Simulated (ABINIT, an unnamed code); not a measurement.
# Do two plane-wave codes agree on AlN (F-43m)?, part 2 of 2

Wanted: a cross-check of GW on AlN (F-43m) between programs and kinds of potentials.

ABINIT 10.8.3.22 (patched build) and the unnamed code; PBE and many-body steps on it, plane waves. Known limits of the many-body steps: not at the basis limit.

So far. Step 3 (Screening, 6×6×6 mesh, 29 bands, screening to 141.5 eV): Local fields lower ε∞ by 9 %. Step 4 (ABINIT, norm-conserving, Godby-Needs plasmon pole): The gap on the mesh goes from 3.32 eV to 4.27 eV, a correction of +0.95 eV.

## Step 6: ABINIT, norm-conserving, contour deformation

This step: G0W0 on PBE, plane waves, norm-conserving pseudopotentials.

Contents of run.abi:

```
acell 3*1.0 Angstrom
rprim 
  -0.000000000000 2.183993559600 2.183993559600
  2.183993559600 -0.000000000000 2.183993559600
  2.183993559600 2.183993559600 -0.000000000000
ntypat 2
znucl 13 7
natom 2
typat 1 2
xred 
  0.000000000000 0.000000000000 0.000000000000
  0.750000000000 0.750000000000 0.750000000000
pp_dirpath "pseudos"
pseudos "Al.upf, N.upf"
ecut 36
ngkpt 6 6 6
nshiftk 1
shiftk 0 0 0
kptopt 1
chksymbreak 0
istwfk *1
occopt 1
irdwfk 1
optdriver 4
nband 29
gwcalctyp 2
ecutsigx 36
symsigma 1
nkptgw 2
kptgw 
  0.0000000000 0.0000000000 0.0000000000
  0.5000000000 0.5000000000 0.0000000000
bdgw 
  2 8
  3 6
ecuteps 5.2
irdscr 1
indata_prefix "in"
outdata_prefix "out"
tmpdata_prefix "tmp"
```

Run with:

```console
$ abinit run.abi > log
```

Numbers of over 12 decimals in the logs are rounded to 6 here.

Log:

```text
.Version 10.8.3.22 of ABINIT. v10.8.2 released Aug 2026.

 Symmetries : space group F-4 3 m (#216); Bravais cF (face-center cubic)
[... echo of the input left out ...]
== DATASET  1 ==================================================================
-   mpi_nproc: 1, omp_nthreads: -1 (-1 if OMP is not activated)

--- !DatasetInfo
iteration_state: {dtset: 1, }
dimensions: {natom: 2, nkpt: 16, mband: 29, nsppol: 1, nspinor: 1, nspden: 1, mpw: 1464, }
cutoff_energies: {ecut:  36.0, pawecutdg:  -1.0, }
electrons: {nelect:   8.00000000E+00, charge:   0.00000000E+00, occopt:   1.00000000E+00, tsmear:   1.00000000E-02, }

 SIGMA: Calculation of the GW corrections

 Based on a program developped by R.W. Godby, V. Olevano, G. Onida, and L. Reining.
 Incorporated in ABINIT by V. Olevano, G.-M. Rignanese, and M. Torrent.
.Using double precision arithmetic ; gwpc =  8

[... cell and pseudopotentials left out ...]
--------------------------------------------------------------------------------

 ==== K-mesh for the wavefunctions ====
 Number of points in the irreducible wedge :    16
[... list of points left out ...]
 Together with 24 symmetry operations and time-reversal symmetry
 yields   216 points in the full Brillouin Zone.

 ==== Q-mesh for screening function ====
 Number of points in the irreducible wedge :    16
[... list of points left out ...]
 Together with 24 symmetry operations and time-reversal symmetry
 yields   216 points in the full Brillouin Zone.

 vcoul_init : cutoff-mode = AUXILIARY_FUNCTION
 q-points for optical limit:   1
     1)      0.000010    0.000020    0.000030
 setmesh: FFT mesh size selected  =    32x   32x   32
          total number of points  =        32768

 Number of electrons calculated from density =    8.0000; Expected =    8.0000
[...]
number of omega for Sigma on real axis              0
 max omega for Sigma on real axis  [eV]           0.00
 zcut for avoiding poles [eV]                     0.10

 EPSILON^-1 parameters (SCR file):
 dimension of the eps^-1 matrix on file             65
 dimension of the eps^-1 matrix used                65
 number of plane-waves for wavefunctions          1459
 number of bands                                    29
 number of q-points in IBZ                          16
 number of frequencies                              24
 number of real frequencies                         16
 number of imag frequencies                          8

 matrix elements of self-energy operator (all in [eV])

 Perturbative Calculation

--- !SelfEnergy_ee
iteration_state: {dtset: 1, }
kpoint     : [   0.000,    0.000,    0.000, ]
spin       : 1
KS_gap     :    4.192
QP_gap     :    5.482
Delta_QP_KS:    1.290
data: !SigmaeeData |
     Band     E0 <VxcDFT>   SigX SigC(E0)      Z dSigC/dE  Sig(E)    E-E0       E
        2   5.159 -16.959 -20.996   3.478   0.780  -0.282 -17.395  -0.436   4.723
        2   0.000   0.000   0.000   0.000   0.000   0.000   0.000   0.000   0.000
        3   5.159 -16.959 -20.996   3.478   0.780  -0.282 -17.395  -0.436   4.723
[...]
--- !SelfEnergy_ee
iteration_state: {dtset: 1, }
kpoint     : [   0.500,    0.500,    0.000, ]
spin       : 1
KS_gap     :    5.100
QP_gap     :    6.426
Delta_QP_KS:    1.326
data: !SigmaeeData |
     Band     E0 <VxcDFT>   SigX SigC(E0)      Z dSigC/dE  Sig(E)    E-E0       E
[...]
6  13.810  -9.461  -4.383  -4.043   0.831  -0.204  -8.601   0.860  14.670
        6   0.000   0.000   0.000  -0.001   0.000   0.000  -0.000  -0.000  -0.000

== END DATASET(S) ==============================================================
================================================================================

 -outvars: echo values of variables after computation  --------
           etotal      0.0000000000E+00
            nband          29
             nkpt          16
          spgroup         216
 [... the other variables as echoed above ...]

 Calculation completed.
```

Numbers from this step:

```
G0W0 gap on the points computed              : 4.316 eV
starting gap on the mesh                     : 3.325 eV
k of the valence top                         : 0, 0, 0
k of the conduction bottom                   : 0.5, 0.5, 0
Z at the valence top                         : 0.78
Z at the conduction bottom                   : 0.83
least direct G0W0 gap on the computed points : 5.482 eV
```

Against G0W0 in ABINIT (6×6×6 mesh, 29 bands, screening to 141.5 eV, Godby-Needs plasmon pole), the gap moves by +0.041 eV.

## Step 7: unnamed code, norm-conserving, Godby-Needs plasmon pole

This step: unnamed code; G0W0 on PBE, plane waves, norm-conserving pseudopotentials.

Now the one-shot GW correction: screening in the RPA, then the self-energy of the levels asked for.

Contents of input.yaml:

```yaml
crystal:
  lattice:
    - [0.0, 2.1839935596, 2.1839935596]
    - [2.1839935596, 0.0, 2.1839935596]
    - [2.1839935596, 2.1839935596, 0.0]
  atoms:
    - { symbol: Al, position: [0.0, 0.0, 0.0] }
    - { symbol: "N", position: [0.75, 0.75, 0.75] }
kpoints:
  mp_grid: { grid: [6, 6, 6] }
hamiltonian:
  xc: pbe
  pseudopotentials: { kind: nc, accuracy: standard }
scf:
  occupations: { method: fixed }
gw:
  n_empty_bands: 25
  ecut_chi: 141.5
  qp_bands: [v2, c2]
  qp_kpoints: [[0.0, 0.0, 0.0], [0.5, 0.5, 0.0]]
  screening: { model: godby_needs }
  pair_densities: pseudo
  plasmon_pole_fit_frequency: 23.0097
basis:
  ecutwfc: 979.61
```

Run with:

```console
$ dft run input.yaml --threads 1 --pin off --max-ram 2764MiB --backend cpu --events-out ev --progress --plain --runs-dir out
```

Log:

```text
Warning: basis.ecutwfc = 979.61 eV is below the records' recommended 1142.878222 eV, and the density's cutoff is lower with it unless basis.ecutrho_ratio is high enough to keep the records' density cutoff: compare with a run at a higher cutoff
Engine: dft, x86_64-unknown-linux-gnu
Pseudopotentials: kind: nc
Pseudopotential: Al, nc, valence charge 3, recommended cutoff 544.227725 eV (normal), Al.nc.paw (PseudoDojo's, or run here from an input of PseudoDojo's; its table is named by hamiltonian.pseudopotentials.accuracy)
Pseudopotential: N, nc, valence charge 5, recommended cutoff 1142.878222 eV (normal), N.nc.paw (PseudoDojo's, or run here from an input of PseudoDojo's; its table is named by hamiltonian.pseudopotentials.accuracy)
Functional definition: PBE
  parameter kappa = 0.804
  parameter beta = 0.066725
  exchange = pbe_x(kappa = kappa, mu = beta*pi^2/3)
  correlation = pbe_c(beta = beta)
Crystal: 2 atoms, lattice volume = 20.835 Å³
Basis set: ecut = 979.61 eV, 1459 PW (Γ)
Bands: 8, of which v1, the nominal top of the filled ones, is band 4 counted from 1 (3 counted from 0)
Symmetry: 24 space group operations
Space group: F-43m (ITA 216), of the structure as read, at distance tolerance 2.8e-5 Å
k-points: 16 of 216 (time reversal used)
Non-local potential: Al, projectors of the file, l = 0: 2, l = 1: 2, l = 2: 2
Non-local potential: N, projectors of the file, l = 0: 2, l = 1: 2
Initial density: superposition of atomic densities (chi_scale 0.1, normalization cell, long waves kept (reshape's long-wave potential 0.00 eV rms))
Initial wavefunctions: pseudopotential atomic-orbital guess
Functional: x = pbe(κ = 0.804, μ = 0.219515), c = pbe(β = 0.066725)
SCF iter   1: F=—  HF=-349.570077 eV  |F-HF|=—  |Δ(HF+E_count)|=         —  Δρ=1.45e-1  dr2=5.13e0  ethr=3.10e-3  ⟨swp⟩=5.9  Hψ=897  notcnv=0  defer=27
preconditioner: auto → none  [insulator: Δε(μ)=5.478 eV  Ē_g=16.624 eV  n_scr=0 (ndim 8)  ℏωp=23.0 eV  f_vac=0.000  ε∞_Penn≈2.9]
SCF iter   2: F=—  HF=-348.271217 eV  |F-HF|=—  |Δ(HF+E_count)|=    1.30e0  Δρ=7.42e-2  dr2=6.83e-1  ethr=3.10e-3  ⟨swp⟩=3.1  Hψ=421  notcnv=0  defer=30
SCF iter   3: F=—  HF=-348.096099 eV  |F-HF|=—  |Δ(HF+E_count)|=   1.75e-1  Δρ=2.17e-2  dr2=4.94e-2  ethr=3.10e-3  ⟨swp⟩=2.4  Hψ=271  notcnv=0  defer=28
SCF iter   4: F=—  HF=-348.097201 eV  |F-HF|=—  |Δ(HF+E_count)|=   1.10e-3  Δρ=1.21e-3  dr2=8.75e-5  ethr=6.18e-4  ⟨swp⟩=2.1  Hψ=180  notcnv=0  defer=30
SCF iter   5: F=—  HF=-348.097192 eV  |F-HF|=—  |Δ(HF+E_count)|=   9.68e-6  Δρ=1.69e-4  dr2=1.64e-6  ethr=1.09e-6  ⟨swp⟩=2.1  Hψ=190  notcnv=0  defer=30
SCF iter   6: F=-348.097194 eV  HF=-348.097194 eV  |F-HF|=1.70e-8  |Δ(HF+E_count)|=   2.24e-6  Δρ=1.44e-5  dr2=1.53e-8  ethr=1.25e-9  ⟨swp⟩=6.1  Hψ=705  notcnv=0
SCF 1 converged in 6 iterations: F = -348.097194 eV  dr2 = 1.53e-8
NSCF: frozen V_eff on 16 k-points
G₀W₀ screening: q 1/16
[... further progress lines ...]
NSCF: frozen V_eff on 1 k-points
NSCF: frozen V_eff on 1 k-points
SCF converged after 6 iterations
Free energy (F): -348.097194 eV
Harris-Foulkes:  -348.097194 eV  (|F-HF|=1.70e-8)
Internal energy: -348.097194 eV  (E = F + TS)
E sigma→0 (E₀):  -348.097194 eV
Fermi energy:    6.958859 eV
--- Per-component energies (eV) ---
  E_band       = 15.272764
  E_kinetic    = 222.833677
  E_local      = -217.336247  (includes V_loc(G=0)·N_el)
  E_nonlocal   = -18.147565
  E_hartree    = 76.777745
  E_xc         = -115.621248
  E_vxc        = -125.631393  (∫ρ·V_xc dr)
  E_ewald      = -296.603555
  E_smearing   = -0.000000  (= −TS)
  E_closure    = -0.000000  (closes the sum)
  Σ components = -348.097194   (vs F -348.097194, Δ=0.00e0)
--- Band table (eV; the first three rows and the last of 16) ---
  k-point 0: bands = ["-8.0088", "6.9589", "6.9589", "6.9589", "11.1501", "19.5465", "19.5465", "19.5465"]
  k-point 1: bands = ["-7.6111", "5.1081", "6.8268", "6.8268", "12.5692", "18.6240", "19.7065", "19.7065"]
  k-point 2: bands = ["-6.6243", "2.4107", "6.5876", "6.5876", "13.9690", "17.3536", "18.7132", "18.7132"]
  k-point 15: bands = ["-5.2807", "2.6498", "4.1799", "4.4547", "12.2102", "17.2982", "19.9367", "19.9619"]
--- G₀W₀: ω_p = 23.0097 eV, 216 q-points, 25 empty bands' worth ---
  eigenvalues of the whole cell's RPA ε∞ on this k-mesh (on a slab, of 1 + 4πα/V) = 4.3700, 4.3700, 4.3700; static W/v taken at q = 0 is 0.228831
  GN-PPA: 364620/1364145 pairs with Re ω̃² < 0 across q-mesh
  bands read: the sum over 29 bands ends inside a degenerate multiplet in 4 slots, whose members it reads at an even weight; the widest, k=0: bands 28 to 30 (counted from 1) at 2/3 each
    ik  band        ε_KS         Σx   Σc(E_QP)       V_xc       Z   E_QP_lin       E_QP  E_QP is
     0     3      6.9589   -21.0313     3.6380   -16.9586  0.7900     6.5230     6.5241  root
     0     4      6.9589   -21.0313     3.6380   -16.9586  0.7900     6.5230     6.5241  root
     0     5     11.1501    -8.0566    -3.6284   -12.5320  0.8182    12.0006    11.9971  root
     0     6     19.5465    -4.0922    -4.8919    -9.8921  0.8187    20.4607    20.4545  root
    12     3      5.1830   -20.1815     3.9580   -15.4308  0.7860     4.3857     4.3904  root
    12     4      5.1830   -20.1815     3.9580   -15.4308  0.7860     4.3857     4.3904  root
    12     5     10.2819    -5.0169    -3.6472    -9.2062  0.8364    10.8254    10.8240  root
    12     6     15.6088    -4.3834    -4.2330    -9.4611  0.8396    16.4576    16.4534  root
```

Wall time 6 s (1 thread); peak memory 0.37 GiB.

The column dr2 measures how far the density is from self-consistency, as an energy; F and HF (Harris–Foulkes) agree once it is small.

This step gave:

```yaml
g0w0_gap_on_the_points_computed: 4.300 eV
starting_gap_on_the_mesh: 3.323 eV
z_at_the_valence_top: 0.7900
z_at_the_conduction_bottom: 0.8364
k_of_the_valence_top: 0, 0, 0
k_of_the_conduction_bottom: 0, -0.5, -0.5
gap_by_the_linearised_equation: 4.302 eV
```

Against G0W0 in ABINIT (6×6×6 mesh, 29 bands, screening to 141.5 eV, Godby-Needs plasmon pole), the gap moves by +0.025 eV.

## Step 8: unnamed code, PAW, contour deformation

This step: G0W0 on PBE, plane waves, PAW.

input.yaml, the sections that differ from step 7:

```yaml
hamiltonian:
  xc: pbe
gw:
  n_empty_bands: 25
  ecut_chi: 141.5
  qp_bands: [v2, c2]
  qp_kpoints: [[0.0, 0.0, 0.0], [0.5, 0.5, 0.0]]
  screening: { model: contour_deformation }
# crystal, kpoints, scf: as in step 7
# basis: removed
```

Log:

```text
[...]
Crystal: 2 atoms, lattice volume = 20.835 Å³
Basis set: ecut = 420 eV, 411 PW (Γ)
Bands: 8, of which v1, the nominal top of the filled ones, is band 4 counted from 1 (3 counted from 0)
Symmetry: 24 space group operations
[...]
k-points: 16 of 216 (time reversal used)
[...]
SCF iter   1: F=—  HF=-924.201477 eV  |F-HF|=—  |Δ(HF+E_count)|=         —  Δρ=7.35e-4  dr2=3.62e-5  ethr=1.77e-3  ⟨swp⟩=4.6  Hψ=844  notcnv=0  defer=8
[...]
SCF iter   6: F=-924.201593 eV  HF=-924.201593 eV  |F-HF|=1.93e-12  |Δ(HF+E_count)|=   1.25e-9  Δρ=1.58e-7  dr2=2.76e-12  ethr=4.98e-12  ⟨swp⟩=3.5  Hψ=641  notcnv=0
SCF 1 converged in 6 iterations: F = -924.201593 eV  dr2 = 2.76e-12
[...]
NSCF: frozen V_eff on 16 k-points
G₀W₀ screening: q 1/16
[... further progress lines ...]
[...]
SCF converged after 6 iterations
Free energy (F): -924.201593 eV
[...]
Internal energy: -924.201593 eV  (E = F + TS)
E sigma→0 (E₀):  -924.201593 eV
Fermi energy:    6.973007 eV
[...]
--- Band table (eV; the first three rows and the last of 16) ---
[...]
--- G₀W₀: contour deformation, 5 samples at zero and on the imaginary axis and 3 off it, 216 q-points, 25 empty bands' worth ---
[...]
0     3      6.9730   -21.7330     3.5769   -17.6792  0.7804     6.4939     6.4961  root
     0     4      6.9730   -21.7330     3.5769   -17.6792  0.7804     6.4939     6.4961  root
     0     5     11.1583    -9.8034    -3.6355   -14.4591  0.8142    12.1861    12.1785  root
     0     6     19.5527    -6.5269    -4.9454   -12.7771  0.8082    20.8766    20.8575  root
    12     3      5.2053   -21.2091     3.9216   -16.5477  0.7707     4.4587     4.4655  root
    12     4      5.2053   -21.2091     3.9216   -16.5477  0.7707     4.4587     4.4655  root
    12     5     10.2970    -5.8713    -3.6423   -10.1569  0.8315    10.9431    10.9403  root
    12     6     15.5946    -6.0637    -4.2237   -11.2976  0.8333    16.6135    16.6048  root
```

Run time: 3.7 s. Hardware: 1 thread; peak memory 0.32 GiB.

Numbers from this step:

```yaml
g0w0_gap_on_the_points_computed: 4.444 eV
starting_gap_on_the_mesh: 3.324 eV
z_at_the_valence_top: 0.7804
z_at_the_conduction_bottom: 0.8315
k_of_the_valence_top: 0, 0, 0
k_of_the_conduction_bottom: 0, -0.5, -0.5
gap_by_the_linearised_equation: 4.449 eV
```

Against G0W0 in ABINIT (6×6×6 mesh, 29 bands, screening to 141.5 eV, contour deformation), the gap moves by +0.128 eV.

## Step 9: unnamed code, norm-conserving, contour deformation

This step: G0W0 on PBE, plane waves, norm-conserving pseudopotentials.

input.yaml: that of step 8 with these lines changed.

```diff
@@ -12,2 +12,3 @@
   xc: pbe
+  pseudopotentials: { kind: nc, accuracy: standard }
 scf:
@@ -20 +21,4 @@
   screening: { model: contour_deformation }
+  pair_densities: pseudo
+basis:
+  ecutwfc: 979.61
```

Log:

```text
[...]
Crystal: 2 atoms, lattice volume = 20.835 Å³
Basis set: ecut = 979.61 eV, 1459 PW (Γ)
Bands: 8, of which v1, the nominal top of the filled ones, is band 4 counted from 1 (3 counted from 0)
Symmetry: 24 space group operations
[...]
k-points: 16 of 216 (time reversal used)
[...]
0     5     11.1501    -8.0566    -3.6289   -12.5320  0.8122    12.0018    11.9966  root
     0     6     19.5465    -4.0922    -4.9300    -9.8921  0.8057    20.4241    20.4164  root
    12     3      5.1830   -20.1815     3.9608   -15.4308  0.7697     4.3854     4.3932  root
    12     4      5.1830   -20.1815     3.9608   -15.4308  0.7697     4.3854     4.3932  root
    12     5     10.2819    -5.0169    -3.6450    -9.2062  0.8304    10.8282    10.8262  root
    12     6     15.6088    -4.3834    -4.2331    -9.4611  0.8321    16.4593    16.4533  root
[key lines of the parts left out:]
SCF converged after 6 iterations
Free energy (F): -348.097194 eV
Fermi energy:    6.958859 eV
```

It took 7.5 s on 1 thread; peak memory 0.23 GiB.

Numbers from this step:

```yaml
g0w0_gap_on_the_points_computed: 4.329 eV
starting_gap_on_the_mesh: 3.323 eV
k_of_the_valence_top: 0, 0, 0
k_of_the_conduction_bottom: 0, -0.5, -0.5
gap_by_the_linearised_equation: 4.333 eV
```

Against G0W0 in ABINIT (6×6×6 mesh, 29 bands, screening to 141.5 eV, contour deformation), the gap moves by +0.013 eV.

## Step 10: The runs together

Times are wall times on the hardware named with each run, good to a factor of about two. A run's time includes the screening step that it read.

```
                                              run   mesh  bands  screening cutoff (eV)  DFT gap (eV)  gap on the mesh (eV)  direct (eV)  ε∞ used   time
ABINIT, norm-conserving, Godby-Needs plasmon pole  6×6×6     29                  141.5         3.325                 4.275        5.441     4.37      -
     ABINIT, norm-conserving, contour deformation  6×6×6     29                  141.5         3.325                 4.316        5.482     4.38      -
unnamed code, norm-conserving, Godby-Needs plasmon pole  6×6×6     29                  141.5         3.323                 4.300            -     4.37    6 s
                unnamed, PAW, contour deformation  6×6×6     29                  141.5         3.324                 4.444            -     4.40  3.7 s
    unnamed, norm-conserving, contour deformation  6×6×6     29                  141.5         3.323                 4.329            -     4.37  7.5 s
```

## Step 11: Outcome

```
ABINIT, norm-conserving, Godby-Needs plasmon pole : 4.275 eV
ABINIT, norm-conserving, contour deformation      : 4.316 eV
unnamed code, norm-conserving, Godby-Needs plasmon pole : 4.300 eV
unnamed code, PAW, contour deformation                  : 4.444 eV
unnamed code, norm-conserving, contour deformation      : 4.329 eV
known limits                                      : not at the basis limit
```

What this shows: unnamed code, norm-conserving, Godby-Needs plasmon pole lies +0.025 eV from ABINIT, norm-conserving, Godby-Needs plasmon pole; the starts differ by −0.002 eV and the shifts by +0.026 eV. The unnamed code, PAW, contour deformation lies +0.128 eV from ABINIT, norm-conserving, contour deformation; the starts differ by −0.001 eV and the shifts by +0.129 eV. The unnamed code solves the quasiparticle equation for its root while ABINIT linearises it; linearised, the unnamed code gives 4.449 eV, +0.133 eV from ABINIT. The unnamed code, norm-conserving, contour deformation lies +0.013 eV from ABINIT, norm-conserving, contour deformation; the starts differ by −0.002 eV and the shifts by +0.015 eV. The unnamed code solves the quasiparticle equation for its root while ABINIT linearises it; linearised, the unnamed code gives 4.333 eV, +0.017 eV from ABINIT. Rows with PAW differ in potentials and in the treatment of core-valence exchange; only pairs with norm-conserving files and the same frequency model test the programs themselves. The unnamed code builds its density on the GW mesh itself and its time holds the whole chain; ABINIT read a density from a denser mesh. Bands and cutoff are finite, so the gap is not at the basis limit. The miss can reach some tenths of an eV and take either sign; the mesh is an error of its own. In the G0W0 runs levels were corrected at 2 k points alone, so a gap called «on the mesh» is the least over those, and an edge elsewhere would be missed.

[Paths, hosts, dates, memory and timing lines, banners, echoed tables and standing remarks are left out of the program output.]

[Logs are printed without paths, hosts, clocks, repeated set-up lines and the standing remarks that a program may print on its own settings, such as how far it seeks lower states.]

[Runs of the session that timed out or met a known fault of the program may be left out.]

[Hosts, paths, dates, database ids (printed as entryN), source tags and the programs' standing remarks are cut or masked in the printed files.]

[G0W0 gaps are taken among the corrected bands and points alone; a level outside them can change the order at an edge.]

[Where the unnamed code stands beside ABINIT at settings called matched, ABINIT's density can come from a denser mesh and the files from another edition; pairs whose starting gaps differed by over 0.03 eV were left out, so agreement reads better than it is.]
